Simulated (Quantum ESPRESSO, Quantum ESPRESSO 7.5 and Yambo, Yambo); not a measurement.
# Te2Mo (2H monolayer): G0W0 with Yambo, start to end

How does a plane-wave GW calculation on Te2Mo (2H monolayer) run from the first input to the gap?

Calculated with Quantum ESPRESSO 7.5 and Yambo 5.3.0; PBE and many-body steps on it, plane waves.

**Experimental background.**

- Gap 1.352 ± 0.003 eV: free-particle direct gap at K; magneto-absorption of Rydberg excitons; 4 K; monolayer (exfoliated monolayer encapsulated in hBN; kappa assumed 4.4) (“Revealing exciton masses and dielectric properties of monolayer semiconductors with high magnetic fields”, 2019, pmc:6744484).

- Gap 1.175 eV: optical gap, A:1s exciton energy at zero field; optical transmission; 4 K; monolayer (exfoliated monolayer encapsulated in hBN) (“Revealing exciton masses and dielectric properties of monolayer semiconductors with high magnetic fields”, 2019, pmc:6744484).

- Gap 1.9 eV: quasiparticle gap from dI/dV spectrum; scanning tunneling spectroscopy; 9 K; monolayer (MBE-grown monolayer on HOPG, 1H domain) on HOPG (“Electronic Janus lattice and kagome-like bands in coloring-triangular MoTe2 monolayers”, 2023, pmc:10562484).

- Gap 1.1 eV: direct optical gap (A exciton) from PL; photoluminescence; 300 K; monolayer (exfoliated monolayer on 90 nm SiO2/Si) on SiO2/Si (“Direct versus indirect band gap emission and exciton-exciton annihilation in atomically thin molybdenum ditelluride (MoTe2)”, 2016, arxiv:1602.03071).

## 1. The starting structure

The cell holds 3 atoms: 1 Mo and 2 Te. Its edges and angles: a = 3.560 Å, b = 3.560 Å, c = 17.000 Å, α = 90.0°, β = 90.0°, γ = 120.0°. Vacuum lies along c.

The structure was relaxed with PBE. The runs that relaxed it are not among those shown. Spin-orbit coupling is left out unless a step names it.

## 2. Ground state

This step: Quantum ESPRESSO 7.5; DFT, PBE, plane waves, norm-conserving pseudopotentials.

The ground-state density comes first.

pw.in reads:

```
&control
  calculation = 'scf'
  prefix = 'x'
  outdir = 'o'
  pseudo_dir = 'pseudo'
/
&system
  ibrav = 0
  nat = 3
  ntyp = 2
  ecutwfc = 88.0
  nbnd = 36
  force_symmorphic = .true.
/
&electrons
  conv_thr = 1e-10
  electron_maxstep = 80
  mixing_beta = 0.5
/
ATOMIC_SPECIES
  Mo 95.95 Mo.upf
  Te 127.6 Te.upf
CELL_PARAMETERS angstrom
  3.5599694128 0.0000000003 0.0000000000
  -1.7799847067 3.0830239480 0.0000000000
  0.0000000000 0.0000000000 17.0000000000
ATOMIC_POSITIONS crystal
  Mo 0.3333333333 0.6666666667 0.5000000000
  Te 0.6666666667 0.3333333333 0.6065206655
  Te 0.6666666667 0.3333333333 0.3934793345
K_POINTS automatic
  12 12 1 0 0 0
```

On the command line:

```console
> OMP_NUM_THREADS=1 mpirun -n 8 pw.x -nk 8 -in pw.in > pw.out
```

Output:

```text
Program PWSCF v.7.5 starts

     This program is part of the open-source Quantum ESPRESSO suite
     for quantum simulation of materials; please cite
         "P. Giannozzi et al., J. Phys.:Condens. Matter 21 395502 (2009);
         "P. Giannozzi et al., J. Phys.:Condens. Matter 29 465901 (2017);
         "P. Giannozzi et al., J. Chem. Phys. 152 154105 (2020);
     in publications or presentations arising from this work. More details at
     Message from routine setup:
     using ibrav=0 with symmetry is DISCOURAGED, use correct ibrav instead

     G-vector sticks info

     bravais-lattice index     =            0
     lattice parameter (alat)  =       6.7274  a.u.
     unit-cell volume          =    1259.1245 (a.u.)^3
     number of atoms/cell      =            3
     number of atomic types    =            2
     number of electrons       =        62.00
     number of Kohn-Sham states=           36
     kinetic-energy cutoff     =      88.0000  Ry
     charge density cutoff     =     352.0000  Ry
     scf convergence threshold =      1.0E-10
     mixing beta               =       0.5000
     number of iterations used =            8  plain     mixing
     Exchange-correlation= PBE
                           (   1   4   3   4   0   0   0)

     celldm(1)=   6.727367  celldm(2)=   0.000000  celldm(3)=   0.000000
     celldm(4)=   0.000000  celldm(5)=   0.000000  celldm(6)=   0.000000

     crystal axes: (cart. coord. in units of alat)
               a(1) = (   1.000000   0.000000   0.000000 )
               a(2) = (  -0.500000   0.866025   0.000000 )
               a(3) = (   0.000000   0.000000   4.775322 )

     reciprocal axes: (cart. coord. in units 2 pi/alat)
               b(1) = (  1.000000  0.577350 -0.000000 )
               b(2) = ( -0.000000  1.154701  0.000000 )
               b(3) = (  0.000000 -0.000000  0.209410 )
     Pseudo is Norm-conserving + core correction, Zval = 14.0
     Generated using ONCVPSP code by D. R. Hamann
     Using radial grid of 1640 points,  6 beta functions with:
     Pseudo is Norm-conserving + core correction, Zval = 24.0
     Generated using ONCVPSP code by D. R. Hamann
     Using radial grid of 1294 points,  8 beta functions with:
     Mo               14.00    95.95000     Mo( 1.00)
     Te               24.00   127.60000     Te( 1.00)

     12 Sym. Ops. (no inversion) found

   Cartesian axes

     site n.     atom                  positions (alat units)
         1        Mo     tau(   1) = (  -0.0000000   0.5773503   2.3876610  )
         2        Te     tau(   2) = (   0.5000000   0.2886751   2.8963314  )
         3        Te     tau(   3) = (   0.5000000   0.2886751   1.8789905  )

     number of k points=    19
                       cart. coord. in units 2pi/alat
        k(    1) = (   0.0000000   0.0000000   0.0000000), wk =   0.0138889
        k(    2) = (  -0.0000000   0.0962250   0.0000000), wk =   0.0833333
        k(    3) = (  -0.0000000   0.1924501   0.0000000), wk =   0.0833333
        k(    4) = (  -0.0000000   0.2886751   0.0000000), wk =   0.0833333
        k(    5) = (  -0.0000000   0.3849002   0.0000000), wk =   0.0833333
        k(    6) = (  -0.0000000   0.4811252   0.0000000), wk =   0.0833333
        k(    7) = (   0.0000000  -0.5773503   0.0000000), wk =   0.0416667
        k(    8) = (   0.0833333   0.1443376   0.0000000), wk =   0.0833333
        k(    9) = (   0.0833333   0.2405626   0.0000000), wk =   0.1666667
        k(   10) = (   0.0833333   0.3367877   0.0000000), wk =   0.1666667
     [... 7 further rows ...]
        k(   18) = (   0.2500000   0.5292377   0.0000000), wk =   0.1666667
        k(   19) = (   0.3333333   0.5773503   0.0000000), wk =   0.0277778

     Dense  grid:   140309 G-vectors     FFT dimensions: (  45,  45, 192)

     Initial potential from superposition of free atoms

     starting charge      61.9982, renormalised to      62.0000
     Starting wfcs are   36 randomized atomic wfcs

     per-process dynamical memory:   124.4 Mb

     Self-consistent Calculation

     iteration #  1     ecut=    88.00 Ry     beta= 0.50

     Threshold (ethr) on eigenvalues was too large:
     Diagonalizing with lowered threshold

     total energy              =   -1262.54549839 Ry
     estimated scf accuracy    <       0.18688587 Ry

     iteration #  2     ecut=    88.00 Ry     beta= 0.50

     total energy              =   -1262.50543178 Ry
     estimated scf accuracy    <       0.53370643 Ry

     iteration #  3     ecut=    88.00 Ry     beta= 0.50

     total energy              =   -1262.59091727 Ry
     estimated scf accuracy    <       0.13070341 Ry

     iteration #  4     ecut=    88.00 Ry     beta= 0.50

     total energy              =   -1262.60238302 Ry
     estimated scf accuracy    <       0.00225264 Ry

     iteration #  5     ecut=    88.00 Ry     beta= 0.50

     total energy              =   -1262.60282279 Ry
     estimated scf accuracy    <       0.00057888 Ry

     iteration #  6     ecut=    88.00 Ry     beta= 0.50

     total energy              =   -1262.60283539 Ry
     estimated scf accuracy    <       0.00005576 Ry

     iteration #  7     ecut=    88.00 Ry     beta= 0.50

     total energy              =   -1262.60285063 Ry
     estimated scf accuracy    <       0.00001111 Ry

     iteration #  8     ecut=    88.00 Ry     beta= 0.50

     total energy              =   -1262.60285043 Ry
     estimated scf accuracy    <       0.00000184 Ry

     iteration #  9     ecut=    88.00 Ry     beta= 0.50

     total energy              =   -1262.60285111 Ry
     estimated scf accuracy    <       0.00000057 Ry

     iteration # 10     ecut=    88.00 Ry     beta= 0.50

     total energy              =   -1262.60285111 Ry
     estimated scf accuracy    <       0.00000009 Ry

     iteration # 11     ecut=    88.00 Ry     beta= 0.50

     total energy              =   -1262.60285114 Ry
     estimated scf accuracy    <          1.2E-09 Ry

     iteration # 12     ecut=    88.00 Ry     beta= 0.50

     total energy              =   -1262.60285114 Ry
     estimated scf accuracy    <          2.5E-10 Ry

     iteration # 13     ecut=    88.00 Ry     beta= 0.50

     End of self-consistent calculation

          k = 0.0000 0.0000 0.0000 ( 17453 PWs)   bands (ev):

  -156.5634-156.5634-106.6117-106.6117-106.6117-106.6117-106.5419-106.5418
   -58.1057 -33.9108 -33.9108 -33.9009 -33.9009 -33.8481 -33.8481 -33.8380
   -33.8380 -33.8258 -33.8177 -32.2460 -32.1206 -32.1206  -9.9033  -8.9840
    -2.2897   0.9034   0.9816   0.9816   1.7418   1.7418   2.1621   5.6313
     5.6313   5.8950   5.8950   6.7228

          k =-0.0000 0.0962 0.0000 ( 17477 PWs)   bands (ev):

  -156.5634-156.5634-106.6117-106.6117-106.6117-106.6117-106.5419-106.5418
   -58.1051 -33.9105 -33.9099 -33.9018 -33.8998 -33.8486 -33.8483 -33.8397
   -33.8381 -33.8254 -33.8170 -32.2419 -32.1289 -32.1221  -9.8106  -8.9193
    -2.1868   0.7203   0.7702   1.0580   1.6171   1.8272   2.1527   5.2464
     5.3578   5.6954   5.7120   6.8896

          k =-0.0000 0.1925 0.0000 ( 17487 PWs)   bands (ev):

  -156.5634-156.5634-106.6117-106.6117-106.6117-106.6117-106.5419-106.5418
   -58.1038 -33.9085 -33.9061 -33.9045 -33.8967 -33.8500 -33.8492 -33.8441
   -33.8385 -33.8239 -33.8153 -32.2308 -32.1514 -32.1263  -9.5415  -8.7318
    -1.9018   0.2027   0.3156   1.2741   1.3106   1.7856   2.0704   4.5439
     4.7532   5.2328   5.8886   7.2055

          k =-0.0000 0.2887 0.0000 ( 17539 PWs)   bands (ev):

     [... further k-points ...]

     highest occupied, lowest unoccupied level (ev):     2.6119    3.6828

!    total energy              =   -1262.60285114 Ry
     estimated scf accuracy    <          1.3E-12 Ry

     The total energy is the sum of the following terms:
     one-electron contribution =   -3694.92603186 Ry
     hartree contribution      =    1809.25704454 Ry
     xc contribution           =    -165.31559103 Ry
     ewald contribution        =     788.38172721 Ry

     convergence has been achieved in  13 iterations

     XML data file, charge density, pseudopotentials, collected wavefunctions

=------------------------------------------------------------------------------=
   JOB DONE.
=------------------------------------------------------------------------------=
```

It took 41 s on 8 MPI ranks of Arm Neoverse V2, shared host; peak memory 1.5 GiB; 5.5 min of CPU time.

Numbers from this step:

```
total energy               : -17178.5869 eV
gap                        : 1.071 eV
k of the valence top       : 0.3333, 0.3333, 0
k of the conduction bottom : 0.3333, 0.3333, 0
least direct gap           : 1.071 eV
```

The gap is direct, at (0.333, 0.333, 0.000).

## 3. Bands along the symmetry lines

Levels along a band path, at the cheap level, show where the edges lie and whether the meshes to come will hold them.

pw.in reads:

```
&control
  calculation = 'bands'
  prefix = 'x'
  outdir = 'o'
  pseudo_dir = 'pseudo'
/
&system
  ibrav = 0
  nat = 3
  ntyp = 2
  ecutwfc = 88.0
  nbnd = 37
  force_symmorphic = .true.
/
&electrons
  conv_thr = 1e-9
  electron_maxstep = 80
  diago_full_acc = .true.
  diago_thr_init = 5e-6
/
ATOMIC_SPECIES
  Mo 95.95 Mo.upf
  Te 127.6 Te.upf
CELL_PARAMETERS angstrom
  3.5599694128 0.0000000003 0.0000000000
  -1.7799847067 3.0830239480 0.0000000000
  0.0000000000 0.0000000000 17.0000000000
ATOMIC_POSITIONS crystal
  Mo 0.3333333333 0.6666666667 0.5000000000
  Te 0.6666666667 0.3333333333 0.6065206655
  Te 0.6666666667 0.3333333333 0.3934793345
K_POINTS crystal
  25
  0.00000000 0.00000000 0.00000000 1
  0.06250000 0.00000000 0.00000000 1
  0.12500000 0.00000000 0.00000000 1
  0.18750000 0.00000000 0.00000000 1
  0.25000000 0.00000000 0.00000000 1
  0.31250000 0.00000000 0.00000000 1
  0.37500000 0.00000000 0.00000000 1
  0.43750000 0.00000000 0.00000000 1
  0.50000000 0.00000000 0.00000000 1
  0.47916667 0.04166667 0.00000000 1
  0.45833333 0.08333333 0.00000000 1
  0.43750000 0.12500000 0.00000000 1
  0.41666666 0.16666666 0.00000000 1
  0.39583333 0.20833333 0.00000000 1
  0.37500000 0.25000000 0.00000000 1
  0.35416666 0.29166666 0.00000000 1
  0.33333333 0.33333333 0.00000000 1
  0.29166666 0.29166666 0.00000000 1
  0.25000000 0.25000000 0.00000000 1
  0.20833333 0.20833333 0.00000000 1
  0.16666666 0.16666666 0.00000000 1
  0.12500000 0.12500000 0.00000000 1
  0.08333333 0.08333333 0.00000000 1
  0.04166667 0.04166667 0.00000000 1
  0.00000000 0.00000000 0.00000000 1
```

Output:

```text
[banner, memory and clock lines left out]
Program PWSCF v.7.5 starts

     Atomic positions and unit cell read from directory:
     o/x.save/

     Message from routine setup:
     using ibrav=0 with symmetry is DISCOURAGED, use correct ibrav instead

     G-vector sticks info

     bravais-lattice index     =            0
     lattice parameter (alat)  =       6.7274  a.u.
     unit-cell volume          =    1259.1245 (a.u.)^3
     number of atoms/cell      =            3
     number of atomic types    =            2
     number of electrons       =        62.00
     number of Kohn-Sham states=           37
     kinetic-energy cutoff     =      88.0000  Ry
     charge density cutoff     =     352.0000  Ry
     Exchange-correlation= PBE
                           (   1   4   3   4   0   0   0)

     celldm(1)=   6.727367  celldm(2)=   0.000000  celldm(3)=   0.000000
     celldm(4)=   0.000000  celldm(5)=   0.000000  celldm(6)=   0.000000

     crystal axes: (cart. coord. in units of alat)
               a(1) = (   1.000000   0.000000   0.000000 )
               a(2) = (  -0.500000   0.866025   0.000000 )
               a(3) = (   0.000000   0.000000   4.775322 )

     reciprocal axes: (cart. coord. in units 2 pi/alat)
               b(1) = (  1.000000  0.577350 -0.000000 )
               b(2) = ( -0.000000  1.154701  0.000000 )
               b(3) = (  0.000000 -0.000000  0.209410 )
     Pseudo is Norm-conserving + core correction, Zval = 14.0
     Generated using ONCVPSP code by D. R. Hamann
     Using radial grid of 1640 points,  6 beta functions with:
     Pseudo is Norm-conserving + core correction, Zval = 24.0
     Generated using ONCVPSP code by D. R. Hamann
     Using radial grid of 1294 points,  8 beta functions with:
     Mo               14.00    95.95000     Mo( 1.00)
     Te               24.00   127.60000     Te( 1.00)

     12 Sym. Ops. (no inversion) found

   Cartesian axes

     site n.     atom                  positions (alat units)
         1        Mo     tau(   1) = (  -0.0000000   0.5773503   2.3876610  )
         2        Te     tau(   2) = (   0.5000000   0.2886751   2.8963314  )
         3        Te     tau(   3) = (   0.5000000   0.2886751   1.8789905  )

     number of k points=    25
                       cart. coord. in units 2pi/alat
        k(    1) = (   0.0000000   0.0000000   0.0000000), wk =   0.0800000
        k(    2) = (   0.0625000   0.0360844   0.0000000), wk =   0.0800000
        k(    3) = (   0.1250000   0.0721688   0.0000000), wk =   0.0800000
[...]
[... 13 further rows ...]
        k(   24) = (   0.0416667   0.0721688   0.0000000), wk =   0.0800000
        k(   25) = (   0.0000000   0.0000000   0.0000000), wk =   0.0800000

     Dense  grid:   140309 G-vectors     FFT dimensions: (  45,  45, 192)

     The potential is recalculated from file :
     o/x.save/charge-density

     Starting wfcs are   36 randomized atomic wfcs +    1 random wfcs

     Band Structure Calculation

     End of band structure calculation

          k = 0.0000 0.0000 0.0000 ( 17453 PWs)   bands (ev):

  -156.5634-156.5634-106.6117-106.6117-106.6117-106.6117-106.5419-106.5418
   -58.1057 -33.9108 -33.9108 -33.9009 -33.9009 -33.8481 -33.8481 -33.8380
   -33.8380 -33.8258 -33.8177 -32.2460 -32.1206 -32.1206  -9.9033  -8.9840
    -2.2897   0.9034   0.9816   0.9816   1.7418   1.7418   2.1622   5.6313
     5.6313   5.8950   5.8950   6.7228   7.2560

          k = 0.0625 0.0361 0.0000 ( 17479 PWs)   bands (ev):

  -156.5634-156.5634-106.6117-106.6117-106.6117-106.6117-106.5419-106.5418
[...]
5.5592   5.6784   5.7791   6.8294   7.3227

          k = 0.1250 0.0722 0.0000 ( 17483 PWs)   bands (ev):

  -156.5634-156.5634-106.6117-106.6117-106.6117-106.6117-106.5419-106.5418
[...]
4.9515   5.4819   5.7958   7.0315   7.5140

[...]
k = 0.0417 0.0722 0.0000 ( 17478 PWs)   bands (ev):

  -156.5634-156.5634-106.6117-106.6117-106.6117-106.6117-106.5419-106.5418
[...]
5.4731   5.6931   5.7360   6.8571   7.3446

          k = 0.0000 0.0000 0.0000 ( 17453 PWs)   bands (ev):

  -156.5634-156.5634-106.6117-106.6117-106.6117-106.6117-106.5419-106.5418
[...]
-33.8380 -33.8258 -33.8177 -32.2460 -32.1206 -32.1206  -9.9033  -8.9840
    -2.2897   0.9034   0.9816   0.9816   1.7418   1.7418   2.1622   5.6313
     5.6313   5.8950   5.8950   6.7228   7.2560

     XML data file, pseudopotentials, collected wavefunctions
```

It took 9.2 s on 8 MPI ranks; peak memory 1.2 GiB.

This step gave:

```yaml
gap: 1.071 eV
k_of_the_valence_top: 0.3333, 0.3333, 0
k_of_the_conduction_bottom: 0.3333, 0.3333, 0
least_direct_gap: 1.071 eV
```

The gap is 1.071 eV, as in the run before at this level.

Electronic bands along the path, in eV, zero at the top of the highest filled band:

```tsv
point	band 28	band 29	band 30	band 31	band 32	band 33	band 34	band 35
Γ	-1.63	-0.87	-0.87	-0.45	3.02	3.02	3.28	3.28
halfway	-1.66	-1.15	-1.02	-0.77	1.49	2.12	2.19	3.44
M	-2.26	-1.63	-0.73	-0.32	1.38	1.71	3.24	3.61
halfway	-2.64	-2.08	-1.61	-0.19	1.36	1.97	2.41	3.61
K	-2.91	-2.90	-1.73	0.00	1.07	1.87	2.48	3.97
halfway	-2.44	-1.46	-0.83	-0.57	1.30	1.80	1.94	3.39
Γ	-1.63	-0.87	-0.87	-0.45	3.02	3.02	3.28	3.28
```

(Continued in part 2 of 3.)

[Paths, hosts, dates, memory and timing lines, banners, echoed tables and standing remarks are left out of the program output.]

[Logs are printed without paths, hosts, clocks, repeated set-up lines and the standing remarks that a program may print on its own settings, such as how far it seeks lower states.]

[Runs of the session that timed out or met a known fault of the program may be left out.]

[Hosts, paths, dates, database ids (printed as entryN), source tags and the programs' standing remarks are cut or masked in the printed files.]
